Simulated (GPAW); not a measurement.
## Bands by layer and vacuum level of monolayer HfNCl

Aim: the bands that angle-resolved photoemission would see on monolayer HfNCl, and the vacuum level. Spin–orbit coupling is left out of the bands unless a step names it.

Calculated with GPAW 26.7.0; DFT, PBEsol, PAW datasets of GPAW, plane waves, scalar-relativistic.

**1. The starting structure**

The structure is trigonal, space group R-3m (No. 166). The conventional cell has a = 3.565 Å, b = 3.565 Å, c = 28.569 Å, α = 90.00°, β = 90.00°, γ = 120.00°. Nearest to Hf lie 4 N at 2.11 to 2.15 Å and 3 Cl at 2.74 Å. Cl has 3 Hf at 2.74 Å nearest. Nearest to N lie 4 Hf at 2.11 to 2.15 Å. Farther neighbours and most contacts between anions are not listed.

As a file:

```cif
data_structure
_symmetry_space_group_name_H-M 'P 1'
_symmetry_Int_Tables_number 1
_cell_length_a 9.7430
_cell_length_b 9.7430
_cell_length_c 9.7430
_cell_angle_alpha 21.081
_cell_angle_beta 21.081
_cell_angle_gamma 21.081
_cell_volume 104.79
loop_
_atom_site_label
_atom_site_type_symbol
_atom_site_fract_x
_atom_site_fract_y
_atom_site_fract_z
_atom_site_occupancy
Hf1 Hf 0.12124 0.12124 0.12124 1
Hf2 Hf 0.87876 0.87876 0.87876 1
Cl3 Cl 0.39140 0.39140 0.39140 1
Cl4 Cl 0.60860 0.60860 0.60860 1
N5 N 0.19656 0.19656 0.19656 1
N6 N 0.80344 0.80344 0.80344 1
```

**2. The crystal that the slab is cut from**

The crystal itself, as given and without relaxation, is the reference for what the surface changes.

run.py

```python
import json
import numpy as np
from ase import Atoms
from ase.parallel import paropen
from gpaw import GPAW, PW, FermiDirac, Mixer, MixerDif, setup_paths

setup_paths.insert(0, '.')
atoms = Atoms(['Hf', 'Hf', 'Cl', 'Cl', 'N', 'N'],
              cell=[[1.782293, 1.029008, 9.523158], [-1.782293, 1.029008, 9.523158], [0.0, -2.058015, 9.523158]],
              scaled_positions=[[0.121237, 0.121237, 0.121237], [0.878763, 0.878763, 0.878763], [0.391401, 0.391401, 0.391401], [0.608599, 0.608599, 0.608599], [0.196558, 0.196558, 0.196558], [0.803442, 0.803442, 0.803442]],
              pbc=(True, True, True))
params = dict(mode=PW(500),
              xc='PBEsol',
              kpts={'size': (8, 8, 8), 'gamma': True},
              occupations=FermiDirac(0.02),
              nbands=-4,
              maxiter=200,
              txt='gs.txt')
atoms.calc = calc = GPAW(**params)
atoms.get_potential_energy()
ef = calc.get_fermi_level()
nk, ns = len(calc.get_ibz_k_points()), calc.get_number_of_spins()
out = dict(free=atoms.get_potential_energy(force_consistent=True), ef=ef, nel=calc.get_number_of_electrons(), cell=atoms.cell[:], frac=atoms.get_scaled_positions(wrap=False),
           eig=[[calc.get_eigenvalues(k, s) for k in range(nk)] for s in range(ns)], forces=atoms.get_forces(apply_constraint=False))
with paropen('out.json', 'w') as f:
    json.dump(out, f, default=lambda a: a.tolist())
```

Run with:

```sh
> gpaw-setup -f PBEsol Hf > setup.log
> gpaw-setup -f PBEsol Cl > setup.log
> gpaw-setup -f PBEsol N > setup.log
> OMP_NUM_THREADS=1 mpirun -n 4 gpaw python run.py > run.log
```

The program printed:

```text
__  _  _
 | _ |_)|_||  |
 |__||  | ||/\| - 26.7.0

units:  Angstrom and eV
cores:  4
OpenMP: True

Versions:

Paths:

Git-hashes:

OMP_NUM_THREADS: 1

Environment variables:
  GPAW_CPUPY:          False
  GPAW_DEBUG:          False
  GPAW_MPI_BACKEND:    cgpaw
  GPAW_MPI_OPTIONS:    None
  GPAW_NO_C_EXTENSION: False
  GPAW_NO_GPU_MPI:     False
  GPAW_TRACE:          False
  GPAW_USE_GPUS:       False

Input parameters:
  mode=PW(ecut=500.0),
  kpts=MonkhorstPack(size=(8, 8, 8), gamma=True),
  maxiter=200,
  nbands=-4,
  occupations=Occupations(name='fermi-dirac', width=0.02, fixmagmom=False),
  xc=XC(name='PBEsol')

Diagonalizing LCAO Hamiltonian
Converting LCAO to pw mode

       Hf

       N

       Cl

       Cl

       N

       Hf

Atoms  # Å, Bohr magnetons
|   | symbol |         x |        y |         z |    initial magnetic moments |
|---|--------|-----------|----------|-----------|-----------------------------|
| 0 |     Hf | -0.000000 | 0.000000 |  3.463677 | ( 0.0000,  0.0000,  0.0000) |
| 1 |     Hf |  0.000000 | 0.000001 | 25.105797 | ( 0.0000,  0.0000,  0.0000) |
| 2 |     Cl |  0.000000 | 0.000000 | 11.182121 | ( 0.0000,  0.0000,  0.0000) |
| 3 |     Cl |  0.000000 | 0.000001 | 17.387353 | ( 0.0000,  0.0000,  0.0000) |
| 4 |      N | -0.000000 | 0.000000 |  5.615559 | ( 0.0000,  0.0000,  0.0000) |
| 5 |      N | -0.000000 | 0.000001 | 22.953915 | ( 0.0000,  0.0000,  0.0000) |

Unit cell  # Å
| periodic |         x |         y |        z |  lengths |    angles |
|----------|-----------|-----------|----------|----------|-----------|
|      yes |  1.782293 |  1.029008 | 9.523158 | 9.742996 | 21.081028 |
|      yes | -1.782293 |  1.029008 | 9.523158 | 9.742996 | 21.081028 |
|      yes |  0.000000 | -2.058015 | 9.523158 | 9.742996 | 21.081023 |

Number of symmetries: 4
Symmetry operations  # r_c * U_cc + t_c -> r_c
|   | kind |            matrix            |
|---|------|------------------------------|
| 0 |  E   |  1, 0, 0,  0, 1, 0,  0, 0, 1 |
| 1 |  σ   |  0, 1, 0,  1, 0, 0,  0, 0, 1 |
| 2 |  C2  |  0,-1, 0, -1, 0, 0,  0, 0,-1 |
| 3 |  i   | -1, 0, 0,  0,-1, 0,  0, 0,-1 |

BZ-sampling:
  Number of BZ points: 512
  Number of IBZ points: 150

  Monkhorst-Pack size: [8, 8, 8]
  Monkhorst-Pack shift: [0.0625, 0.0625, 0.0625]

K-points  # in reciprocal-cell coordinates
|     |                                coordinates |     weight |
|-----|--------------------------------------------|------------|
|   0 | (  0.00000000,   0.00000000,   0.00000000) | 0.00195312 |
|   1 | (  0.00000000,   0.00000000,   0.12500000) | 0.00390625 |
|   2 | (  0.00000000,   0.00000000,   0.25000000) | 0.00390625 |
|   3 | (  0.00000000,   0.00000000,   0.37500000) | 0.00390625 |
|   4 | (  0.00000000,   0.00000000,   0.50000000) | 0.00195312 |
|   5 | (  0.12500000,  -0.12500000,   0.00000000) | 0.00390625 |
|   6 | (  0.12500000,  -0.12500000,   0.12500000) | 0.00781250 |
|   7 | (  0.12500000,  -0.12500000,   0.25000000) | 0.00781250 |
|   8 | (  0.12500000,  -0.12500000,   0.37500000) | 0.00781250 |
|   9 | (  0.12500000,  -0.12500000,   0.50000000) | 0.00390625 |
| ... |                                            |            |
| 149 | (  0.50000000,   0.50000000,   0.50000000) | 0.00195312 |

Plane wave coefficients: 2722
Cutoff: 500.0 eV

Spin-components: 1 (collinear spins)
Bands:           28
Projectors:      32
Spin-degeneracy: 2
Datatype:        complex128

  Storage: CPU
  Wave functions: 179_760_000 bytes (44_940_000 per core)
  Projectors: 199_020_000 bytes (49_755_000 per core)

Parallelization:
  kpt:    4
  domain: 1
  band:   1

Density:
  Valence electrons: 48.0
  Components: 1
  Grid points: [54 54 54]
  Charge: 0.0  # |e|

Potential:
  Grid points: [54 54 54]

species:
  Hf:
    name:    Hafnium
    Z:       72.0
    valence: 12
    core:    60
    charge:  0.0  # [|e|]
    compensation charges:
      type: gauss
      rc: 0.41  # [Å]
      lmax: 2
    cutoffs:
      filter: 2.36  # [Å]
      core: 4.02  # [Å]
    projectors
    | kind |    occ | energy [eV] | rcut [Å] |
    |------|--------|-------------|----------|
    |   5s |  2.000 |     -66.855 |    1.397 |
    |   6s |  2.000 |      -5.120 |    1.397 |
    |   5p |  6.000 |     -35.615 |    1.307 |
    |   6p |  0.000 |      -1.375 |    1.307 |
    |   5d |  2.000 |      -2.724 |    1.334 |
    |    d |        |      24.487 |    1.334 |

    Using partial waves for Hf as LCAO basis

  Cl:
    name:    Chlorine
    Z:       17.0
    valence: 7
    core:    10
    charge:  0.0  # [|e|]
    compensation charges:
      type: gauss
      rc: 0.25  # [Å]
      lmax: 2
    cutoffs:
      filter: 1.40  # [Å]
      core: 1.49  # [Å]
    projectors
    | kind |    occ | energy [eV] | rcut [Å] |
    |------|--------|-------------|----------|
    |   3s |  2.000 |     -20.615 |    0.794 |
    |   3p |  5.000 |      -8.561 |    0.794 |
    |    s |        |       6.597 |    0.794 |
    |    p |        |      18.651 |    0.794 |
    |    d |        |       0.000 |    0.794 |

    Using partial waves for Cl as LCAO basis

  N:
    name:    Nitrogen
    Z:       7.0
    valence: 5
    core:    2
    charge:  0.0  # [|e|]
    compensation charges:
      type: gauss
      rc: 0.18  # [Å]
      lmax: 2
    cutoffs:
      filter: 1.11  # [Å]
      core: 0.96  # [Å]
    projectors
    | kind |    occ | energy [eV] | rcut [Å] |
    |------|--------|-------------|----------|
    |   2s |  2.000 |     -18.455 |    0.603 |
    |   2p |  3.000 |      -7.035 |    0.529 |
    |    s |        |       8.756 |    0.603 |
    |    p |        |      20.177 |    0.529 |
    |    d |        |       0.000 |    0.577 |

    Using partial waves for N as LCAO basis

Reference energy: -847548.899193  # eV

eigensolver:
  PPCG
  Converge bands: occupied
  niter=2

density mixing:
  MSR1-Mixer
  Pratt-step length: 0.05
  Maximum mixing coefficient: 0.75
  Old densities: 10
  SVD Regularization: 0.005
  Good broyden scale: 1.0
  Trust region scale: 1.0
  Backstep threshold: 4.0
  History deletion threshold: 6.0
  Fourier metric: weight=20.0, sigma=0.015

occupation numbers:
  Fermi-Dirac:
    width: 0.0200  # eV

poisson solver:
  ecut: 4000.0  # eV

xc functional:
  name: PBEsol with 2 nearest neighbor stencil

Initialization done in: 22.534 s

convergence criteria:
- Maximum [total energy] change in last 3 cyles: 0.0005 eV / valence electron
- Maximum integral of absolute [dens]ity change: 0.0001 electrons / valence electron
- Maximum integral of absolute [eigenst]ate change: 4e-08 eV^2 / valence electron
maximum number of iterations: 200

SCF iterations
|iter     |     time |      energy | eigst |  dens |
|---------|----------|-------------|-------|-------|
|iter:   1|       0s |  -53.953524 | +0.11 |       |
|iter:   2|      22s |  -52.057639 | -0.97 | -0.90 |
|iter:   3|      45s |  -47.666957 | +0.39 | -0.96 |
|iter:   4|      68s |  -47.669426 | -1.49 | -1.53 |
|iter:   5|      89s |  -47.675884c| -2.01 | -1.76 |
|iter:   6|     112s |  -47.665038c| -2.46 | -2.11 |
|iter:   7|     139s |  -47.664766c| -3.91 | -2.90 |
|iter:   8|     165s |  -47.664859c| -4.29 | -3.21 |
|iter:   9|     187s |  -47.664803c| -4.92 | -3.49 |
|iter:  10|     209s |  -47.664803c| -5.62 | -4.12c|
|iter:  11|     232s |  -47.664803c| -7.25 | -4.75c|
|iter:  12|     244s |  -47.664803c| -7.48c| -5.03c|

Converged in 12 steps
SCF loop duration: 262.908 s (21.909 s/step)
Energy contributions relative to reference atoms: (reference = -847548.899193)

Energy contributions:
  Kinetic:          33.724875
  Coulomb:         -37.047479
  Zero:             -0.674235
  External:          0.000000
  Xc:              -43.667964
  Entropy:           0.000000
  Spinorbit:         0.000000
  ----------------------------
  Free energy:     -47.664803
  Extrapolated:    -47.664803

dipole moment: (-0.000000, -0.000000, -0.000199)  # |e|*Ang

Fermi level: 6.257
Eigenvalues  # (at kpt = [0.000, 0.000, 0.000])
| band index |      eig [eV] | occ [0-2] |
|------------|---------------|-----------|
|          0 |       -55.443 |     2.000 |
|        ... |               |           |
|         16 |         2.009 |     2.000 |
|         17 |         2.114 |     2.000 |
|         18 |         2.814 |     2.000 |
|         19 |         4.066 |     2.000 |
|         20 |         4.066 |     2.000 |
|         21 |         4.081 |     2.000 |
|         22 |         4.081 |     2.000 |
|         23 |         5.501 |     2.000 |
|         24 |         8.762 |     0.000 |
|         25 |         8.762 |     0.000 |
|         26 |         9.185 |     0.000 |
|         27 |         9.937 |     0.000 |

Gap: 2.246 eV
Transition (v -> c):
  (s=0, k=0, n=23, [0.00, 0.00, 0.00]) -> (s=0, k=123, n=24, [0.50, 0.12, -0.12])
Direct/indirect transitions are different
Direct gap: 2.584 eV
Transition at: (s=0, k=123, n=23, [0.50, 0.12, -0.12])

Forces  # eV/Ang
|       x |        y |        z |
|---------|----------|----------|
| 0.00000 |  0.00001 | -0.17825 |  # Hf   0
| 0.00000 | -0.00001 |  0.17825 |  # Hf   1
| 0.00000 |  0.00000 |  0.15232 |  # Cl   2
| 0.00000 | -0.00000 | -0.15232 |  # Cl   3
| 0.00000 | -0.00001 |  0.03669 |  # N    4
| 0.00000 |  0.00001 | -0.03669 |  # N    5

Force computation time: 0.443  # s

timing:  # [seconds]
  Total:  285.950  # ━━━━━━━━━━━━━━━━━━━━━━━━━━━━━━━━━━━━━━━━━━━━━━━━━━━━━━━━
  Init:    22.027  # ━━━━╸
  SCF:    262.908  # ━━━━━━━━━━━━━━━━━━━━━━━━━━━━━━━━━━━━━━━━━━━━━━━━━━━╸
  Forces:   0.443  #

Max RSS: 603.035  # MiB
```

Run time: 4.8 min. Hardware: 4 MPI ranks of Intel Xeon 6975P-C (Granite Rapids), shared host; 19 min of CPU time.

This step gave:

| Quantity | Value |
| --- | --- |
| free energy | -47.66 eV |
| Fermi energy | 6.257 eV |
| gap on the k-mesh | 2.246 eV |

At this level the gap is 2.25 eV on the k-mesh of the self-consistent run, which can miss the band edges.

(Part 1 of 4 ends here.)

[Logs are printed without paths, hosts, clocks, repeated set-up lines and the standing remarks that a program may print on its own settings, such as how far it seeks lower states.]

[Hosts, paths, dates, database ids (printed as entryN), source tags and the programs' standing remarks are cut or masked in the printed files.]

[Maps of the electrostatic potential energy from the unnamed code leave out the sawtooth potential of an applied field or a dipole correction, so their vacuum need not be flat; work functions include it.]
